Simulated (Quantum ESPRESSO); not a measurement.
# Bands by layer and vacuum level of the (210) face of fcc Al (12-atom slab), part 4 of 11

How far below the vacuum do the levels of the (210) face of fcc Al (12-atom slab) lie, and where along the normal do they sit?

Quantum ESPRESSO 7.5; DFT, PBEsol, plane waves, ultrasoft GBRV pseudopotentials, scalar-relativistic.

So far. Step 2 (The crystal that the slab is cut from: self-consistent …): The run ends at a pressure of -2.10 GPa. Step 4 (Projected DOS and spectra): At the Fermi level the DOS is 0.45 states/eV a cell, and on the broadened curves Al 3p holds 59 % of the total there.

## (6) Self-consistent run

The self-consistent run comes first.

The input, scf.in:

```
&control
  calculation = 'scf'
  prefix = 'pes'
  outdir = './tmp'
  pseudo_dir = './pp'
  tprnfor = .true.
/
&system
  ibrav = 0
  nat = 12
  ntyp = 1
  ecutwfc = 40.0
  ecutrho = 200.0
  occupations = 'smearing'
  nbnd = 29
  smearing = 'fd'
  degauss = 0.00367
/
&electrons
  conv_thr = 1.2e-08
  mixing_beta = 0.3
  electron_maxstep = 120
  mixing_mode = 'local-TF'
/
ATOMIC_SPECIES
Al 26.9815 al_pbesol_v1.uspp.F.UPF
CELL_PARAMETERS angstrom
 4.959739310 0.000000000 0.000000000
 -8.266233840 3.696771460 0.000000000
 0.000000000 0.000000000 23.960723820
ATOMIC_POSITIONS crystal
Al 1.000000670 0.318735890 0.701619040
Al 0.999999500 0.018616080 0.674364110
Al 0.999999630 0.715904520 0.631973600
Al 1.000002180 0.420287710 0.594010940
Al 1.000000000 0.116666670 0.556687790
Al 1.000000000 0.816666670 0.518895930
Al 1.000000000 0.516666670 0.481104070
Al 1.000000000 0.216666670 0.443312210
Al 0.999997820 0.913045620 0.405989060
Al 1.000000370 0.617428810 0.368026400
Al 1.000000500 0.314717260 0.325635890
Al 0.999999330 0.014597450 0.298380960
K_POINTS automatic
18 18 1 0 0 0
```

On the command line:

```
$ OMP_NUM_THREADS=1 mpirun -n 8 pw.x -nk 8 -in scf.in > scf.out
```

The program printed:

```text
[banner, memory and clock lines left out]
Program PWSCF v.7.5 starts

          URL

     Message from routine setup:
     using ibrav=0 with symmetry is DISCOURAGED, use correct ibrav instead

     G-vector sticks info

     bravais-lattice index     =            0
     lattice parameter (alat)  =       9.3725  a.u.
     unit-cell volume          =    2964.6811 (a.u.)^3
     number of atoms/cell      =           12
     number of atomic types    =            1
     number of electrons       =        36.00
     number of Kohn-Sham states=           29
     kinetic-energy cutoff     =      40.0000  Ry
     charge density cutoff     =     200.0000  Ry
     scf convergence threshold =      1.2E-08
     mixing beta               =       0.3000
     number of iterations used =            8  local-TF  mixing
     Exchange-correlation= SLA  PW   PSX  PSC
                           (   1   4  10   8   0   0   0)

     celldm(1)=   9.372549  celldm(2)=   0.000000  celldm(3)=   0.000000
     celldm(4)=   0.000000  celldm(5)=   0.000000  celldm(6)=   0.000000

     crystal axes: (cart. coord. in units of alat)
               a(1) = (   1.000000   0.000000   0.000000 )
               a(2) = (  -1.666667   0.745356   0.000000 )
               a(3) = (   0.000000   0.000000   4.831045 )

     reciprocal axes: (cart. coord. in units 2 pi/alat)
               b(1) = (  1.000000  2.236068 -0.000000 )
               b(2) = (  0.000000  1.341641  0.000000 )
               b(3) = (  0.000000 -0.000000  0.206995 )

     PseudoPot. # 1 for Al read from file:
     ./pp/al_pbesol_v1.uspp.F.UPF
     Pseudo is Ultrasoft + core correction, Zval =  3.0
     Generated by new atomic code, or converted to UPF format
     Using radial grid of  893 points,  3 beta functions with:
                l(1) =   0
                l(2) =   1
                l(3) =   2
     Q(r) pseudized with  8 coefficients,  rinner =    0.900   0.900   0.900
                                                       0.900   0.900

     atomic species   valence    mass     pseudopotential
     Al                3.00    26.98150     Al( 1.00)

      2 Sym. Ops., with inversion, found ( 1 have fractional translation)

   Cartesian axes

     site n.     atom                  positions (alat units)
         1        Al     tau(   1) = (   0.4687741   0.2375717   3.3895532  )
         2        Al     tau(   2) = (   0.9689727   0.0138756   3.2578834  )
         3        Al     tau(   3) = (  -0.1931748   0.5336037   3.0530929  )
         4        Al     tau(   4) = (   0.2995225   0.3132640   2.8696936  )
         5        Al     tau(   5) = (   0.8055555   0.0869582   2.6893838  )
         6        Al     tau(   6) = (  -0.3611114   0.6087074   2.5068096  )
         7        Al     tau(   7) = (   0.1388887   0.3851006   2.3242354  )
         8        Al     tau(   8) = (   0.6388888   0.1614938   2.1416612  )
         9        Al     tau(   9) = (  -0.5217452   0.6805440   1.9613514  )
        10        Al     tau(  10) = (  -0.0290479   0.4602043   1.7779521  )
        11        Al     tau(  11) = (   0.4754716   0.2345764   1.5731616  )
        12        Al     tau(  12) = (   0.9756702   0.0108803   1.4414918  )

     number of k points=   164  Fermi-Dirac smearing, width (Ry)=  0.0037

     Number of k-points >= 100: set verbosity='high' to print them.

     Dense  grid:   141609 G-vectors     FFT dimensions: (  45,  81, 216)

     Smooth grid:   101407 G-vectors     FFT dimensions: (  40,  72, 192)

     Initial potential from superposition of free atoms

     starting charge      35.9718, renormalised to      36.0000

     negative rho (up, down):  2.504E-04 0.000E+00
     Starting wfcs are   48 randomized atomic wfcs

     per-process dynamical memory:   261.0 Mb

     Self-consistent Calculation

     iteration #  1     ecut=    40.00 Ry     beta= 0.30
     Davidson diagonalization with overlap
     ethr =  1.00E-02,  avg # of iterations =  3.0

     negative rho (up, down):  8.882E-06 0.000E+00

     total energy              =     -79.83198228 Ry
     estimated scf accuracy    <       1.07498445 Ry

     iteration #  2     ecut=    40.00 Ry     beta= 0.30
     Davidson diagonalization with overlap
     ethr =  2.99E-03,  avg # of iterations =  1.0

     negative rho (up, down):  5.384E-06 0.000E+00

     total energy              =     -79.72437808 Ry
     estimated scf accuracy    <       0.68321850 Ry

     iteration #  3     ecut=    40.00 Ry     beta= 0.30
     Davidson diagonalization with overlap
     ethr =  1.90E-03,  avg # of iterations =  1.1

     total energy              =     -79.77286965 Ry
     estimated scf accuracy    <       0.02485294 Ry

     iteration #  4     ecut=    40.00 Ry     beta= 0.30
     Davidson diagonalization with overlap
     ethr =  6.90E-05,  avg # of iterations =  7.7

     negative rho (up, down):  1.348E-03 0.000E+00

     total energy              =     -79.77073269 Ry
     estimated scf accuracy    <       0.02131205 Ry

     iteration #  5     ecut=    40.00 Ry     beta= 0.30
     Davidson diagonalization with overlap
     ethr =  5.92E-05,  avg # of iterations =  1.2

     negative rho (up, down):  1.443E-03 0.000E+00

     total energy              =     -79.77146503 Ry
     estimated scf accuracy    <       0.01278981 Ry

     iteration #  6     ecut=    40.00 Ry     beta= 0.30
     Davidson diagonalization with overlap
     ethr =  3.55E-05,  avg # of iterations =  1.0

     total energy              =     -79.77029906 Ry
     estimated scf accuracy    <       0.00876413 Ry

     iteration #  7     ecut=    40.00 Ry     beta= 0.30
     Davidson diagonalization with overlap
     ethr =  2.43E-05,  avg # of iterations =  1.8

     negative rho (up, down):  7.627E-06 0.000E+00

     total energy              =     -79.77025381 Ry
     estimated scf accuracy    <       0.00268852 Ry

     iteration #  8     ecut=    40.00 Ry     beta= 0.30
     Davidson diagonalization with overlap
     ethr =  7.47E-06,  avg # of iterations =  4.2

     negative rho (up, down):  4.753E-03 0.000E+00

     total energy              =     -79.76965867 Ry
     estimated scf accuracy    <       0.00293773 Ry

     iteration #  9     ecut=    40.00 Ry     beta= 0.30
     Davidson diagonalization with overlap
     ethr =  7.47E-06,  avg # of iterations =  3.8

     negative rho (up, down):  8.671E-03 0.000E+00

     total energy              =     -79.77016038 Ry
     estimated scf accuracy    <       0.00042482 Ry

     iteration # 10     ecut=    40.00 Ry     beta= 0.30
     Davidson diagonalization with overlap
     c_bands:  1 eigenvalues not converged
     ethr =  1.18E-06,  avg # of iterations =  6.2

     negative rho (up, down):  4.836E-04 0.000E+00

     total energy              =     -79.77020762 Ry
     estimated scf accuracy    <       0.00048634 Ry

     iteration # 11     ecut=    40.00 Ry     beta= 0.30
     Davidson diagonalization with overlap
     ethr =  1.18E-06,  avg # of iterations =  2.8

     negative rho (up, down):  4.419E-04 0.000E+00

     total energy              =     -79.77025653 Ry
     estimated scf accuracy    <       0.00000598 Ry

     iteration # 12     ecut=    40.00 Ry     beta= 0.30
     Davidson diagonalization with overlap
     ethr =  1.66E-08,  avg # of iterations =  3.9

     negative rho (up, down):  2.838E-04 0.000E+00

     total energy              =     -79.77026003 Ry
     estimated scf accuracy    <       0.00000592 Ry

     iteration # 13     ecut=    40.00 Ry     beta= 0.30
     Davidson diagonalization with overlap
     ethr =  1.64E-08,  avg # of iterations =  1.4

     negative rho (up, down):  3.308E-04 0.000E+00

     total energy              =     -79.77026556 Ry
     estimated scf accuracy    <       0.00000134 Ry

     iteration # 14     ecut=    40.00 Ry     beta= 0.30
     Davidson diagonalization with overlap
     ethr =  3.73E-09,  avg # of iterations =  2.5

     negative rho (up, down):  3.144E-04 0.000E+00

     total energy              =     -79.77026587 Ry
     estimated scf accuracy    <       0.00000004 Ry

     iteration # 15     ecut=    40.00 Ry     beta= 0.30
     Davidson diagonalization with overlap
     ethr =  1.25E-10,  avg # of iterations =  3.3

     negative rho (up, down):  3.211E-04 0.000E+00

     total energy              =     -79.77026603 Ry
     estimated scf accuracy    <       0.00000002 Ry

     iteration # 16     ecut=    40.00 Ry     beta= 0.30
     Davidson diagonalization with overlap
     ethr =  6.59E-11,  avg # of iterations =  2.7

     negative rho (up, down):  3.227E-04 0.000E+00

     End of self-consistent calculation

     Number of k-points >= 100: set verbosity='high' to print the bands.

     the Fermi energy is     1.2045 ev

!    total energy              =     -79.77026600 Ry
     estimated scf accuracy    <          3.3E-09 Ry
     smearing contrib. (-TS)   =      -0.00316300 Ry
     internal energy E=F+TS    =     -79.76710301 Ry

     The total energy is F=E-TS. E is the sum of the following terms:
     one-electron contribution =    -519.00976120 Ry
     hartree contribution      =     268.74780852 Ry
     xc contribution           =     -50.47347272 Ry
     ewald contribution        =     220.96832239 Ry

     convergence has been achieved in  16 iterations

     negative rho (up, down):  3.227E-04 0.000E+00

     Forces acting on atoms (cartesian axes, Ry/au):

     atom    1 type  1   force =    -0.00049984    0.00022322    0.00071279
     atom    2 type  1   force =    -0.00024476    0.00010958   -0.00072364
     atom    3 type  1   force =    -0.00108483    0.00048514   -0.00159542
     atom    4 type  1   force =    -0.00031718    0.00014111   -0.00149275
     atom    5 type  1   force =    -0.00016135    0.00007213    0.00092655
     atom    6 type  1   force =     0.00238807   -0.00106846    0.00122460
     atom    7 type  1   force =    -0.00238807    0.00106846   -0.00122460
     atom    8 type  1   force =     0.00016135   -0.00007213   -0.00092655
     atom    9 type  1   force =     0.00031718   -0.00014111    0.00149275
     atom   10 type  1   force =     0.00108483   -0.00048514    0.00159542
     atom   11 type  1   force =     0.00024476   -0.00010958    0.00072364
     atom   12 type  1   force =     0.00049984   -0.00022322   -0.00071279

     Total force =     0.005821     Total SCF correction =     0.000051

     XML data file, charge density, pseudopotentials, collected wavefunctions

                                        0.00s GPU  (    1356 calls)
```

Elapsed: 8.1 min, on 8 MPI ranks of Arm Neoverse V1, shared host; 65 min of CPU time.

This step gave:

| Property | Result |
| --- | --- |
| free energy | -1085.3298 eV |
| Fermi energy | 1.205 eV |

## (7) Planar potential and vacuum level

pp.x writes the bare plus Hartree potential and average.x takes its planar mean, whose flat part in the vacuum is the vacuum level.

The input, pp.in:

```
&inputpp
  prefix = 'pes'
  outdir = './tmp'
  filplot = 'v.dat'
  plot_num = 11
/
```

The input, average.in:

```
1
v.dat
1.0
400
3
3.779
```

On the command line:

```
$ OMP_NUM_THREADS=1 pp.x -in pp.in > pp.out
$ OMP_NUM_THREADS=1 average.x < average.in > average.out
```

The program printed:

```text
[banner, memory and clock lines left out]
Program POST-PROC v.7.5 starts

          URL

     ./tmp/pes.save/

     IMPORTANT: XC functional enforced from input :
     Exchange-correlation= PBESOL
                           (   1   4  10   8   0   0   0)
     Any further DFT definition will be discarded
     Please, verify this is what you really want

     G-vector sticks info

     negative rho (up, down):  3.227E-04 0.000E+00

     Calling punch_plot, plot_num =  11
     Writing data to file  v.dat
     Message from routine chdens:
     namelist plot not found or invalid, exiting
```

Elapsed: 2.4 s, on 1 MPI rank.

This step gave:

| Property | Result |
| --- | --- |
| work function, upper face | 4.336 eV |
| work function, lower face | 4.336 eV |

From the Fermi level. Planar mean, electrostatic potential against z:

```tsv
z (Å)	planar mean, electrostatic potential (eV)
0	4.34
1	4.34
2	4.34
3	4.34
4	4.33
5	4.21
6	2.89
7	-5.06
8	-6.73
9	-6.30
10	-6.68
11	-6.58
12	-6.57
13	-6.59
14	-6.68
15	-6.28
16	-6.88
17	-4.68
18	3.02
19	4.22
20	4.33
21	4.34
22	4.34
23	4.34
```

(Continued in part 5 of 11.)

[Logs are printed without paths, hosts, clocks, repeated set-up lines and the standing remarks that a program may print on its own settings, such as how far it seeks lower states.]

[Hosts, paths, dates, database ids (printed as entryN), source tags and the programs' standing remarks are cut or masked in the printed files.]

[Maps of the electrostatic potential energy from the unnamed code leave out the sawtooth potential of an applied field or a dipole correction, so their vacuum need not be flat; work functions include it.]
